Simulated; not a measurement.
## Mn3Si: parallel and opposed starts

Aim: find out whether Mn3Si carries moments, and which collinear order costs least.

Method: PBEsol; plane-wave spin-polarised DFT, collinear, PAW, self-consistent single point; PAW set soft_1.

Most raw output is cut from this account.

### 1. The structure

The structure is cubic, space group Fm-3m (No. 225). Conventional cell: a = 5.722 Å, b = 5.722 Å, c = 5.722 Å, α = 90.00°, β = 90.00°, γ = 90.00°. Mn has 8 Mn at 2.48 Å and 6 Si at 2.86 Å nearest. Nearest to Mn lie 4 Mn at 2.48 Å and 4 Si at 2.48 Å. Nearest to Si lie 14 Mn at 2.48 to 2.86 Å. Farther neighbours are not listed.

### 2. Order 1, typed as ferro +++

A self-consistent run from these starting moments shows which magnetic state they lead to.

All moments start parallel, the simplest order.

Input file input.yaml:

```yaml
crystal:
  lattice:
    - [0.0, 2.861, 2.861]
    - [2.861, 0.0, 2.861]
    - [2.861, 2.861, 0.0]
  atoms:
    - { symbol: Mn, position: [0.5, 0.5, 0.5], spin: 3.5 }
    - { symbol: Mn, position: [0.25, 0.25, 0.25], spin: 3.5 }
    - { symbol: Mn, position: [0.75, 0.75, 0.75], spin: 3.5 }
    - { symbol: Si, position: [0.0, 0.0, 0.0] }
magnetization:
  spin_polarized: true
kpoints:
  mp_grid: { grid: [12, 12, 12] }
hamiltonian:
  xc: pbesol
  pseudopotentials: { kind: paw, paw: { folder: soft_1 }, xc_functional: pbe }
scf:
  occupations: { method: fermi_dirac, width: 0.1 }
  lower_state_search: "off"
checkpoint:
  write: ground.run
  compress: false
  write_wavefunctions: false
  write_every: 100000
```

On the command line:

```sh
dft run input.yaml --threads 4 --pin off --max-ram 8192MiB --backend cpu --events-out ev --progress --plain --runs-dir out
```

Elapsed: 6.7 s, on 4 threads of Arm Neoverse V2, shared host; peak memory 0.44 GiB.

Site moment by atom:

```csv
atom,site moment (μB)
Mn1,2.50
Mn2,-0.77
Mn3,-0.77
Si4,0.04
```

The run ends ferrimagnetic, with moments up to 2.50 μB; some typed moments turned over.

### 3. Start 2: ferri +−−

Now an order with opposed moments, at the same cutoff and smearing.

input.yaml, the sections that differ from step 2:

```yaml
crystal:
  lattice:
    - [0.0, 2.861, 2.861]
    - [2.861, 0.0, 2.861]
    - [2.861, 2.861, 0.0]
  atoms:
    - { symbol: Mn, position: [0.5, 0.5, 0.5], spin: 3.5 }
    - { symbol: Mn, position: [0.25, 0.25, 0.25], spin: -3.5 }
    - { symbol: Mn, position: [0.75, 0.75, 0.75], spin: -3.5 }
    - { symbol: Si, position: [0.0, 0.0, 0.0] }
# magnetization, kpoints, hamiltonian, scf, checkpoint: as in step 2
```

Run time: 3.4 s. Hardware: 4 threads; peak memory 0.45 GiB.

Site moment by atom:

```csv
atom,site moment (μB)
Mn1,2.50
Mn2,-0.77
Mn3,-0.77
Si4,0.04
```

The run ends ferrimagnetic, with moments up to 2.50 μB.

### 4. Order 3, typed as antiferro q=(0,0,1/2) +−+−−+

Wavevectors q are in fractions of the reciprocal vectors of the first cell as typed.

The cell is doubled to 8 atoms to hold this order.

input.yaml, the sections that differ from step 3:

```yaml
crystal:
  lattice:
    - [0.0, 2.861, 2.861]
    - [2.861, 0.0, 2.861]
    - [5.722, 5.722, 0.0]
  atoms:
    - { symbol: Mn, position: [0.5, 0.5, 0.25], spin: 3.5 }
    - { symbol: Mn, position: [0.5, 0.5, 0.75], spin: -3.5 }
    - { symbol: Mn, position: [0.25, 0.25, 0.125], spin: 3.5 }
    - { symbol: Mn, position: [0.25, 0.25, 0.625], spin: -3.5 }
    - { symbol: Mn, position: [0.75, 0.75, 0.375], spin: -3.5 }
    - { symbol: Mn, position: [0.75, 0.75, 0.875], spin: 3.5 }
    - { symbol: Si, position: [0.0, 0.0, 0.0] }
    - { symbol: Si, position: [0.0, 0.0, 0.5] }
kpoints:
  mp_grid: { grid: [12, 12, 6] }
# magnetization, hamiltonian, scf, checkpoint: as in step 3
```

The job ended after 28 s (4 threads; peak memory 0.95 GiB).

Site moment by atom:

```csv
atom,site moment (μB)
Mn1,2.25
Mn2,-2.25
Mn3,-0.49
Mn4,0.49
Mn5,-0.49
Mn6,0.49
Si7,0.00
Si8,0.00
```

The run ends antiferromagnetic, with moments up to 2.25 μB; some typed moments turned over, 3.89 meV an atom above the first run in free energy.

### 5. Run 4 (antiferro q=(0,0,1/2) +−−+−+)

The density is converged from the given moments; the state reached depends on that start.

The cell is doubled to 8 atoms to hold this order.

Changes to input.yaml since step 4:

```diff
@@ -8,4 +8,4 @@
     - { symbol: Mn, position: [0.5, 0.5, 0.75], spin: -3.5 }
-    - { symbol: Mn, position: [0.25, 0.25, 0.125], spin: 3.5 }
-    - { symbol: Mn, position: [0.25, 0.25, 0.625], spin: -3.5 }
+    - { symbol: Mn, position: [0.25, 0.25, 0.125], spin: -3.5 }
+    - { symbol: Mn, position: [0.25, 0.25, 0.625], spin: 3.5 }
     - { symbol: Mn, position: [0.75, 0.75, 0.375], spin: -3.5 }
```

Elapsed: 12 s, on 4 threads; peak memory 1 GiB.

The run ends antiferromagnetic, with moments up to 2.25 μB, 3.89 meV an atom above the first run in free energy.

### 6. Order 5, typed as antiferro q=(0,0,1/2) +−+−+−

This order needs a doubled cell of 8 atoms.

input.yaml, the sections that differ from step 5:

```yaml
crystal:
  lattice:
    - [0.0, 2.861, 2.861]
    - [2.861, 0.0, 2.861]
    - [5.722, 5.722, 0.0]
  atoms:
    - { symbol: Mn, position: [0.5, 0.5, 0.25], spin: 3.5 }
    - { symbol: Mn, position: [0.5, 0.5, 0.75], spin: -3.5 }
    - { symbol: Mn, position: [0.25, 0.25, 0.125], spin: 3.5 }
    - { symbol: Mn, position: [0.25, 0.25, 0.625], spin: -3.5 }
    - { symbol: Mn, position: [0.75, 0.75, 0.375], spin: 3.5 }
    - { symbol: Mn, position: [0.75, 0.75, 0.875], spin: -3.5 }
    - { symbol: Si, position: [0.0, 0.0, 0.0] }
    - { symbol: Si, position: [0.0, 0.0, 0.5] }
# magnetization, kpoints, hamiltonian, scf, checkpoint: as in step 5
```

The job ended after 16 s (4 threads; peak memory 1 GiB; 62 s of CPU time).

The run ends antiferromagnetic, with moments up to 2.25 μB; some typed moments turned over, 3.89 meV an atom above the first run in free energy.

### 7. Energies of the orders

Lowest of the starts tried; no proof of the ground state; «order kept» is no where a typed moment turned over or fell under 0.15 μB. Ranking, by row:

```csv
typed order,final state,order kept,energy over the lowest (meV an atom),energy (meV a magnetic atom),largest moment (μB),net moment (μB a cell),atoms
ferri +--,ferrimagnetic,yes,0,0,2.501,1.047,4
ferro +++,ferrimagnetic,no,0,0,2.501,1.047,4
"antiferro q=(0,0,1/2) +-+-+-",antiferromagnetic,no,3.895,5.193,2.246,0,8
"antiferro q=(0,0,1/2) +--+-+",antiferromagnetic,yes,3.895,5.193,2.246,0,8
"antiferro q=(0,0,1/2) +-+--+",antiferromagnetic,no,3.895,5.193,2.246,0,8
```

### 8. Results

| Quantity | Value |
| --- | --- |
| lowest state found | ferrimagnetic (typed ferri +−−) |
| largest site moment in that state | 2.50 μB |
| net moment a cell in that state | 1.05 μB |
| next state | antiferromagnetic, 5.19 meV a magnetic atom higher |

What this shows: Of the runs that finished, the ferrimagnetic state from the start «ferri +−−» lies lowest, with moments up to 2.50 μB, 5.2 meV a magnetic atom below the next, an antiferromagnetic state. 3 of 5 starts lost or turned typed moments, so their energies belong to the state reached, not the one typed. A coupling run on the lowest state with moments reads a negative rotation (-78 meV a cell at q = (0.00, 0.00, -0.50) of its cell, a point of a coarse mesh), so another order, collinear or not, may lie lower; for orders in the ranking the self-consistent energies outweigh this reading. These are free energies at a smearing of 0.1 eV; extrapolated to zero width the step to the next state is 8.96 meV a magnetic atom.

Caveats: Only free energies at a smearing of 0.1 eV are compared; with states at the Fermi level the differences shift at zero width. Only 2 distinct collinear end states were compared; further patterns, canted and longer-period orders are not in the ranking. The cell is a database entry; whether it is the phase that this substance takes at low temperature was not checked, so the results belong to this structure alone. The program's own search for lower states was off in the run that this rests on.

[Logs and program files are shortened in this print: banners, set-up blocks, solver, clock and traceback lines can be left out without a mark of their own.]

[Logs are printed without paths, hosts, clocks, repeated set-up lines and the standing remarks that a program may print on its own settings, such as how far it seeks lower states.]

[Hosts, paths, dates, database ids (printed as entryN), source tags and the programs' standing remarks are cut or masked in the printed files.]

[Where a cell is said to come from a database of computed structures, the database is the Materials Project.]
